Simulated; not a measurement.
# The valence band of H3CF as photoemission sees it, part 2 of 3

Wanted: projected DOS of H3CF, weighted into photoemission and X-ray emission spectra, at several levels of theory.

DFT, PBE, plane-wave PAW, default files, scalar-relativistic (the session's first sound run).

So far: Set-up; The base run.

## Step 2: The base run (continued)

Valence density in the ac plane at fractional y = 0.171, with atoms of F and C and H within 0.2 Å of it. It is the smooth field of the valence electrons, not physical close to the nuclei.

Ten steps, logarithmic in the rise over the least value, from '0' (0 e/Å³) to '9' (11 e/Å³), each cell a mean:
```
00001222100000
00123443200000
01257774210000
02479984200000
13689974100000
13689852100000
13566531000000
12333210000000
01111000000000
00000000000000
00000000000000
01111000000000
12221100000000
23432210000001
34543211000001
45554321000012
56554321000123
66554310000235
66543210001356
55432100012466
43211000013555
21100000012333
00000000011111
00000000000000
```
Columns run along a (4.0 Å), rows up along c (6.8 Å). Atoms in or near the plane, at fractional coordinates: F at (0.32, 0.81), C at (0.12, 0.27), H at (0.85, 0.15).

The spectra weight each projected shell by its atomic cross section (Dirac–Hartree–Slater) and angular factor, for unpolarised light with the analyser at 54.7° from the beam. Broadening, on top of any smearing of the DOS itself: a Gaussian of 0.2 eV and a Lorentzian of 0.1 eV plus 0.05 times the binding energy (full widths), Fermi edge at 77 K. Curves are cut 10 eV under the photon energy, above any shell that the free atom's threshold puts out of reach, or at the lower edge of the window: 23.6 eV at 150 eV, 23.6 eV at 1486.7 eV, 23.6 eV at 8047.8 eV and 23.6 eV at 9251.7 eV. Dipole terms alone, which is rough above 3 keV; no background, satellites or final-state effects.

Share of each shell in the spectrum's area (%), by photon energy:

| shell | 150 eV | 1486.7 eV | 8047.8 eV | 9251.7 eV |
| --- | --- | --- | --- | --- |
| C 2s | 6.5 | 9.1 | 8.1 | 8.0 |
| C 2p | 5.5 | 0.9 | 0.1 | 0.1 |
| F 2s | 22.7 | 70.6 | 87.0 | 87.7 |
| F 2p | 64.4 | 19.3 | 4.6 | 4.1 |

At this level the gap is 7.23 eV on the path.

## Step 3: With LDA

This step: DFT, LDA, plane-wave PAW, default files, scalar-relativistic.

The run is repeated with LDA on the same cell, to see how much the levels hang on the functional.

input.yaml reads:

```yaml
crystal:
  lattice:
    - [3.9598, 0.0, 0.0]
    - [0.0, 7.5023, 0.0]
    - [-2.6387788525, 0.0, 6.3002963754]
  atoms:
    - { symbol: F, position: [0.6798, 0.6897, 0.6923] }
    - { symbol: F, position: [0.3202, 0.1897, 0.8077] }
    - { symbol: F, position: [0.3202, 0.3103, 0.3077] }
    - { symbol: F, position: [0.6798, 0.8103, 0.1923] }
    - { symbol: C, position: [0.8757, 0.8499, 0.731] }
    - { symbol: C, position: [0.1243, 0.3499, 0.769] }
    - { symbol: C, position: [0.1243, 0.1501, 0.269] }
    - { symbol: C, position: [0.8757, 0.6501, 0.231] }
    - { symbol: H, position: [0.7324, 0.9406, 0.7914] }
    - { symbol: H, position: [0.2676, 0.4406, 0.7086] }
    - { symbol: H, position: [0.2676, 0.0594, 0.2086] }
    - { symbol: H, position: [0.7324, 0.5594, 0.2914] }
    - { symbol: H, position: [0.885, 0.9013, 0.5876] }
    - { symbol: H, position: [0.115, 0.4013, 0.9124] }
    - { symbol: H, position: [0.115, 0.0987, 0.4124] }
    - { symbol: H, position: [0.885, 0.5987, 0.0876] }
    - { symbol: H, position: [0.1471, 0.8286, 0.8495] }
    - { symbol: H, position: [0.8529, 0.3286, 0.6505] }
    - { symbol: H, position: [0.8529, 0.1714, 0.1505] }
    - { symbol: H, position: [0.1471, 0.6714, 0.3495] }
kpoints:
  mp_grid: { grid: [6, 4, 4] }
  band_path:
    path:
      - [0.0, 0.0, 0.0]
      - [0.0, 0.5, 0.0]
      - [0.0, 0.5, 0.5]
      - [0.0, 0.0, 0.5]
      - [0.0, 0.0, 0.0]
      - [-0.5, 0.0, 0.5]
      - [-0.5, 0.5, 0.5]
      - [0.0, 0.5, 0.0]
      - [-0.5, 0.5, 0.0]
      - [-0.5, 0.0, 0.0]
    npoints: 6
scf:
  occupations: { method: fermi_dirac, width: 0.02 }
  n_extra_bands: 40
hamiltonian:
  xc: lda
  pseudopotentials: { kind: paw }
output:
  forces: true
  stress: true
  dos:
    projected:
      site_lists:
        F1: [0, 1, 2, 3]
        C5: [4, 5, 6, 7]
        H9: [8, 9, 10, 11]
        H13: [12, 13, 14, 15]
        H17: [16, 17, 18, 19]
    de: 0.05
    e_range: [-30, 12]
    nscf_kmesh: { grid: [10, 6, 6] }
  fatbands: true
```

The run is started by

```bash
$ dft run input.yaml --threads 2 --pin off --max-ram 4096MiB --backend cpu --events-out ev --progress --plain --runs-dir out
```

Numbers of over 12 decimals in the logs are rounded to 6 here.

The program printed:

```text
[...]
Crystal: 20 atoms, lattice volume = 187.167 Å³
Basis set: ecut = 420 eV, 3685 PW (Γ)
Bands: 68, of which v1, the nominal top of the filled ones, is band 28 counted from 1 (27 counted from 0)
Symmetry: 4 space group operations
[...]
k-points: 42 of 96
[...]
SCF iter   1: F=—  HF=-4333.294308 eV  |F-HF|=—  |Δ(HF+E_count)|=         —  Δρ=1.14e-2  dr2=1.41e-1  ethr=1.77e-3  ⟨swp⟩=6.0  Hψ=13858  notcnv=0  defer=588
[...]
SCF iter   7: F=-4333.249924 eV  HF=-4333.249924 eV  |F-HF|=1.40e-8  |Δ(HF+E_count)|=   3.97e-8  Δρ=3.38e-6  dr2=2.20e-8  ethr=1.79e-10  ⟨swp⟩=13.5  Hψ=17890  notcnv=0
SCF 1 converged in 7 iterations: F = -4333.249924 eV  dr2 = 2.20e-8
[...]
NSCF: frozen V_eff on 55 k-points
[...]
SCF converged after 7 iterations
Free energy (F): -4333.249924 eV
[...]
Internal energy: -4333.249924 eV  (E = F + TS)
E sigma→0 (E₀):  -4333.249924 eV
Fermi energy:    0.432836 eV
[...]
--- Forces (eV/Å), atoms counted from 1 ---
  atom   1  F      0.27683873     0.03968202    -0.11019587
  atom   2  F     -0.27683873     0.03968202     0.11019587
  atom   3  F     -0.27683873    -0.03968202     0.11019587
  atom   4  F      0.27683873    -0.03968202    -0.11019587
  atom   5  C     -0.56942084    -1.01523084     0.32077463
  atom   6  C      0.56942084    -1.01523084    -0.32077463
  atom   7  C      0.56942084     1.01523084    -0.32077463
  atom   8  C     -0.56942084     1.01523084     0.32077463
  atom   9  H     -0.81840724     0.94113657     0.46474765
  atom  10  H      0.81840724     0.94113657    -0.46474765
  atom  11  H      0.81840724    -0.94113657    -0.46474765
  atom  12  H     -0.81840724    -0.94113657     0.46474765
  atom  13  H      0.49125347     0.23248960    -1.13835735
  atom  14  H     -0.49125347     0.23248960     1.13835735
  atom  15  H     -0.49125347    -0.23248960     1.13835735
  atom  16  H      0.49125347    -0.23248960    -1.13835735
  atom  17  H      0.62925087    -0.21903123     0.49176156
  atom  18  H     -0.62925087    -0.21903123    -0.49176156
  atom  19  H     -0.62925087     0.21903123    -0.49176156
  atom  20  H      0.62925087     0.21903123     0.49176156
  max |Σ_I F_I| component: 1.11e-16 eV/Å
--- Stress (GPa, compression-positive) ---
        2.388290       0.000000      -1.293072
        0.000000       0.989218      -0.000000
       -1.293072      -0.000000       3.969562
  P = ⅓ Tr σ = 2.4490 GPa (24.490 kbar)
--- Band table (eV; the first three rows and the last of 42) ---
  k-point 0: bands = [... 24 lower, -3.3508, -3.0671, -3.0335, -2.9519, 4.0182, 4.1272, 4.4128, 6.1239, ... 36 higher]
  k-point 1: bands = [... 24 lower, -3.3017, -3.1960, -3.1193, -3.0415, 4.2359, 4.4490, 4.5883, 5.9020, ... 36 higher]
  k-point 2: bands = [... 24 lower, -3.3034, -3.3034, -3.1734, -3.1734, 4.6972, 4.6972, 5.1463, 5.1463, ... 36 higher]
  k-point 41: bands = [... 24 lower, -3.2729, -3.2729, -3.1998, -3.1998, 5.1226, 5.1226, 5.7169, 5.7169, ... 36 higher]
```

Elapsed: 63 s, on 2 threads of Arm Neoverse V2, shared host; peak memory 0.91 GiB; 2.1 min of CPU time.

Numbers from this step:

```yaml
free_energy: -4333.2499 eV
fermi_energy: 0.4328 eV
pressure: 2.449 GPa
gap_on_the_k_mesh: 6.750 eV
share_of_occupied_states_in_no_projected_shell: 0.0113 of the occupied states in the window
gap_on_the_path: 6.794 eV
least_direct_gap_on_the_path: 6.847 eV
valence_top_on_path: 4.00e-4 eV
```

Electronic bands along the path, in eV, zero at the valence-band maximum; v1 is the highest filled band, c1 the lowest empty one:

| point | v4 | v3 | v2 | v1 |
| --- | --- | --- | --- | --- |
| Γ | -0.40 | -0.12 | -0.08 | 0.00 |
| halfway | -0.36 | -0.16 | -0.05 | 0.00 |
| Z | -0.27 | -0.27 | -0.01 | -0.01 |
| halfway | -0.30 | -0.30 | -0.14 | -0.14 |
| D | -0.37 | -0.37 | -0.32 | -0.32 |
| halfway | -0.38 | -0.38 | -0.26 | -0.26 |
| B | -0.35 | -0.35 | -0.22 | -0.22 |
| halfway | -0.35 | -0.24 | -0.17 | -0.09 |
| Γ | -0.40 | -0.12 | -0.08 | 0.00 |
| halfway | -0.27 | -0.23 | -0.17 | -0.12 |
| A | -0.37 | -0.37 | -0.24 | -0.24 |
| halfway | -0.35 | -0.35 | -0.24 | -0.24 |
| E | -0.32 | -0.32 | -0.25 | -0.25 |
| halfway | -0.25 | -0.25 | -0.15 | -0.15 |
| Z | -0.27 | -0.27 | -0.01 | -0.01 |
| halfway | -0.31 | -0.31 | -0.14 | -0.14 |
| C2 | -0.23 | -0.23 | -0.07 | -0.07 |
| halfway | -0.29 | -0.21 | -0.11 | -0.10 |
| Y2 | -0.31 | -0.20 | -0.18 | -0.13 |

Of the projections kept (F s, F p, C s, C p, H s, not projected), the largest for each band there; the rest of the weight can lie on other orbitals:

| point | v4 | v3 | v2 | v1 |
| --- | --- | --- | --- | --- |
| Γ | F p 0.56 | F p 0.52 | F p 0.64 | F p 0.58 |
| Z | F p 0.54 | F p 0.54 | F p 0.60 | F p 0.60 |
| D | F p 0.54 | F p 0.54 | F p 0.55 | F p 0.55 |
| B | F p 0.57 | F p 0.57 | F p 0.54 | F p 0.54 |
| Γ | F p 0.56 | F p 0.52 | F p 0.64 | F p 0.58 |
| A | F p 0.57 | F p 0.57 | F p 0.59 | F p 0.59 |

Simulated valence spectra by photon energy, shown to 13 eV, since a deeper line would dwarf them at some energies; the 100 % can be that line's tail at the edge; this run's widths, added to any smearing of the DOS itself: Gaussian 0.3 eV, Lorentzian 0.05 eV plus 0.08 an eV of depth. Table of intensity by binding energy, zero at the valence-band maximum; values in % of the maximum within 13 eV:

| binding energy (eV) | 100 eV | 1486.7 eV | 2150 eV | 9251.7 eV |
| --- | --- | --- | --- | --- |
| -1.0 | 0.778 | 1.07 | 0.946 | 0.750 |
| -0.5 | 1.73 | 1.77 | 1.46 | 0.927 |
| 0.0 | 39.5 | 28.1 | 20.1 | 5.80 |
| 0.5 | 79.4 | 56.5 | 40.5 | 11.8 |
| 1.0 | 16.9 | 12.6 | 9.23 | 3.17 |
| 1.5 | 2.26 | 2.42 | 2.03 | 1.35 |
| 2.0 | 1.98 | 2.37 | 2.04 | 1.50 |
| 2.5 | 3.02 | 3.33 | 2.82 | 1.96 |
| 3.0 | 7.77 | 7.15 | 5.76 | 3.35 |
| 3.5 | 42.0 | 33.2 | 25.4 | 11.6 |
| 4.0 | 56.1 | 52.0 | 42.0 | 24.7 |
| 4.5 | 46.8 | 51.6 | 43.7 | 30.3 |
| 5.0 | 20.6 | 23.5 | 20.0 | 14.2 |
| 5.5 | 5.27 | 7.07 | 6.23 | 4.88 |
| 6.0 | 2.48 | 4.43 | 4.10 | 3.58 |
| 6.5 | 1.67 | 4.10 | 3.92 | 3.68 |
| 7.0 | 1.43 | 4.66 | 4.57 | 4.45 |
| 7.5 | 1.52 | 6.25 | 6.20 | 6.16 |
| 8.0 | 2.10 | 10.0 | 10.00 | 10.0 |
| 8.5 | 4.01 | 20.8 | 20.8 | 20.9 |
| 9.0 | 11.1 | 59.7 | 59.7 | 59.8 |
| 9.5 | 17.9 | 96.0 | 96.0 | 95.9 |
| 10.0 | 7.53 | 40.3 | 40.3 | 40.3 |
| 10.5 | 2.89 | 15.7 | 15.8 | 15.9 |
| 11.0 | 1.52 | 8.56 | 8.62 | 8.81 |
| 11.5 | 0.980 | 5.82 | 5.89 | 6.12 |
| 12.0 | 0.715 | 4.58 | 4.66 | 4.93 |
| 12.5 | 0.570 | 3.98 | 4.08 | 4.38 |

Spectra as before, but with a recipe of its own (widths, and in some runs the light), which changes peak heights and what is resolved: Gaussian 0.3 eV, Lorentzian 0.05 eV plus 0.08 times the binding energy, linear light, analyser at 30°, Fermi edge at 77 K; some photon energies differ too.

The two runs compared:

| quantity | this run | base run | difference |
| --- | --- | --- | --- |
| gap on the path (eV) | 6.7941 | 7.2318 | -0.438 |
| least direct gap on the path (eV) | 6.8471 | 7.281 | -0.434 |
| gap on the k-mesh (eV) | 6.7500 | 7.1871 | -0.437 |

The two runs differ clearly in the gap on the k-mesh: 6.75 eV against 7.19 eV.

At this level the gap is 6.79 eV on the path.

## Step 4: With r²SCAN

This step: DFT, r2SCAN, plane-wave PAW, default files, scalar-relativistic.

The run is repeated with r²SCAN on the same cell, to see how much the levels hang on the functional.

input.yaml, as its differences from that of step 3:

```diff
@@ -45,3 +45,3 @@
 hamiltonian:
-  xc: lda
+  xc: r2scan
   pseudopotentials: { kind: paw }
```

The program printed:

```text
[...]
Crystal: 20 atoms, lattice volume = 187.167 Å³
Basis set: ecut = 500 eV, 4753 PW (Γ), exchange–correlation on 120×240×200 points (64 copies of the dense FFT grid, shifted against one another)
Bands: 68, of which v1, the nominal top of the filled ones, is band 28 counted from 1 (27 counted from 0)
Symmetry: 4 space group operations
[...]
k-points: 42 of 96
[...]
SCF iter   1: F=—  HF=-4437.810203 eV  |F-HF|=—  |Δ(HF+E_count)|=         —  Δρ=7.51e-3  dr2=7.96e-2  dr2_τ=1.11e0  ethr=1.77e-3  ⟨swp⟩=6.0  Hψ=14081  notcnv=0  defer=622
[...]
SCF iter   7: F=-4437.448549 eV  HF=-4437.448549 eV  |F-HF|=1.91e-10  |Δ(HF+E_count)|=   6.72e-8  Δρ=2.97e-6  dr2=1.10e-8  dr2_τ=7.97e-10  ethr=1.79e-10  ⟨swp⟩=14.6  Hψ=19473  notcnv=0
SCF 1 converged in 7 iterations: F = -4437.448549 eV  dr2 = 1.10e-8
[...]
SCF converged after 7 iterations
Free energy (F): -4437.448549 eV
[...]
Internal energy: -4437.448549 eV  (E = F + TS)
E sigma→0 (E₀):  -4437.448549 eV
Fermi energy:    0.649329 eV
[...]
--- Forces (eV/Å), atoms counted from 1 ---
  atom   1  F      0.13537290    -0.24165798    -0.19214607
  atom   2  F     -0.13537290    -0.24165798     0.19214607
  atom   3  F     -0.13537290     0.24165798     0.19214607
  atom   4  F      0.13537290     0.24165798    -0.19214607
  atom   5  C     -0.20695890    -0.24135778     0.51192688
  atom   6  C      0.20695890    -0.24135778    -0.51192688
  atom   7  C      0.20695890     0.24135778    -0.51192688
  atom   8  C     -0.20695890     0.24135778     0.51192688
  atom   9  H     -0.50977595     0.63414354     0.29952233
  atom  10  H      0.50977595     0.63414354    -0.29952233
  atom  11  H      0.50977595    -0.63414354    -0.29952233
  atom  12  H     -0.50977595    -0.63414354     0.29952233
  atom  13  H      0.29805872     0.02835589    -0.74766750
  atom  14  H     -0.29805872     0.02835589     0.74766750
  atom  15  H     -0.29805872    -0.02835589     0.74766750
  atom  16  H      0.29805872    -0.02835589    -0.74766750
  atom  17  H      0.28904434    -0.18880981     0.14809602
  atom  18  H     -0.28904434    -0.18880981    -0.14809602
  atom  19  H     -0.28904434     0.18880981    -0.14809602
  atom  20  H      0.28904434     0.18880981     0.14809602
  max |Σ_I F_I| component: 1.39e-16 eV/Å
--- Stress (GPa, compression-positive) ---
        2.118636       0.000000      -0.948665
        0.000000       2.526050      -0.000000
       -0.948667      -0.000000       3.192836
  P = ⅓ Tr σ = 2.6125 GPa (26.125 kbar)
--- Band table (eV; the first three rows and the last of 42) ---
  k-point 0: bands = [... 24 lower, -3.6701, -3.4047, -3.3654, -3.2929, 4.7755, 4.9263, 5.1421, 6.9251, ... 36 higher]
  k-point 1: bands = [... 24 lower, -3.6306, -3.5226, -3.4549, -3.3773, 5.0141, 5.2385, 5.3307, 6.7324, ... 36 higher]
  k-point 2: bands = [... 24 lower, -3.6339, -3.6339, -3.5070, -3.5070, 5.4854, 5.4854, 5.9432, 5.9432, ... 36 higher]
  k-point 41: bands = [... 24 lower, -3.5941, -3.5941, -3.5274, -3.5274, 5.9070, 5.9070, 6.5329, 6.5329, ... 36 higher]
```

The job ended after 1.9 min (2 threads; peak memory 1.3 GiB; 3.8 min of CPU time).

This step gave:

```yaml
free_energy: -4437.4485 eV
fermi_energy: 0.6493 eV
pressure: 2.613 GPa
gap_on_the_k_mesh: 7.864 eV
share_of_occupied_states_in_no_projected_shell: 0.0125 of the occupied states in the window
gap_on_the_path: 7.905 eV
least_direct_gap_on_the_path: 7.955 eV
valence_top_on_path: 3.00e-4 eV
```

The electronic bands at the labelled points (eV, zero at the valence-band maximum; v1 is the highest filled band, c1 the lowest empty one):

| point | v4 | v3 | v2 | v1 |
| --- | --- | --- | --- | --- |
| Γ | -0.38 | -0.11 | -0.07 | 0.00 |
| halfway | -0.34 | -0.15 | -0.05 | 0.00 |
| Z | -0.25 | -0.25 | -0.01 | -0.01 |
| halfway | -0.28 | -0.28 | -0.13 | -0.13 |
| D | -0.35 | -0.35 | -0.31 | -0.31 |
| halfway | -0.36 | -0.36 | -0.25 | -0.25 |
| B | -0.34 | -0.34 | -0.21 | -0.21 |
| halfway | -0.34 | -0.23 | -0.16 | -0.09 |
| Γ | -0.38 | -0.11 | -0.07 | 0.00 |
| halfway | -0.26 | -0.22 | -0.16 | -0.11 |
| A | -0.35 | -0.35 | -0.23 | -0.23 |
| halfway | -0.33 | -0.33 | -0.23 | -0.23 |
| E | -0.30 | -0.30 | -0.23 | -0.23 |
| halfway | -0.24 | -0.24 | -0.14 | -0.14 |
| Z | -0.25 | -0.25 | -0.01 | -0.01 |
| halfway | -0.30 | -0.30 | -0.14 | -0.14 |
| C2 | -0.21 | -0.21 | -0.07 | -0.07 |
| halfway | -0.26 | -0.20 | -0.10 | -0.10 |
| Y2 | -0.28 | -0.19 | -0.16 | -0.13 |

Of the projections kept (F p, C s, C p, H s, not projected), the largest for each band there; the rest of the weight can lie on other orbitals:

| point | v4 | v3 | v2 | v1 |
| --- | --- | --- | --- | --- |
| Γ | F p 0.58 | F p 0.54 | F p 0.65 | F p 0.59 |
| Z | F p 0.55 | F p 0.55 | F p 0.61 | F p 0.61 |
| D | F p 0.55 | F p 0.55 | F p 0.56 | F p 0.56 |
| B | F p 0.58 | F p 0.58 | F p 0.56 | F p 0.56 |
| Γ | F p 0.58 | F p 0.54 | F p 0.65 | F p 0.59 |
| A | F p 0.59 | F p 0.59 | F p 0.60 | F p 0.60 |

The two runs compared:

| quantity | this run | base run | difference |
| --- | --- | --- | --- |
| gap on the path (eV) | 7.9048 | 7.2318 | 0.673 |
| least direct gap on the path (eV) | 7.9552 | 7.281 | 0.674 |
| gap on the k-mesh (eV) | 7.8637 | 7.1871 | 0.677 |

One result that differs is the gap on the k-mesh, 7.86 eV against 7.19 eV.

At this level the gap is 7.90 eV on the path.

(Continued in part 3 of 3.)

[Logs are printed without paths, hosts, clocks, repeated set-up lines and the standing remarks that a program may print on its own settings, such as how far it seeks lower states.]

[Hosts, paths, dates, database ids (printed as entryN), source tags and the programs' standing remarks are cut or masked in the printed files.]

[Maps of the electrostatic potential energy from the program leave out the sawtooth potential of an applied field or a dipole correction, so their vacuum need not be flat; work functions include it.]

[Peak lists hold at most the 14 tallest peaks of each spectrum; further lines can be left out.]
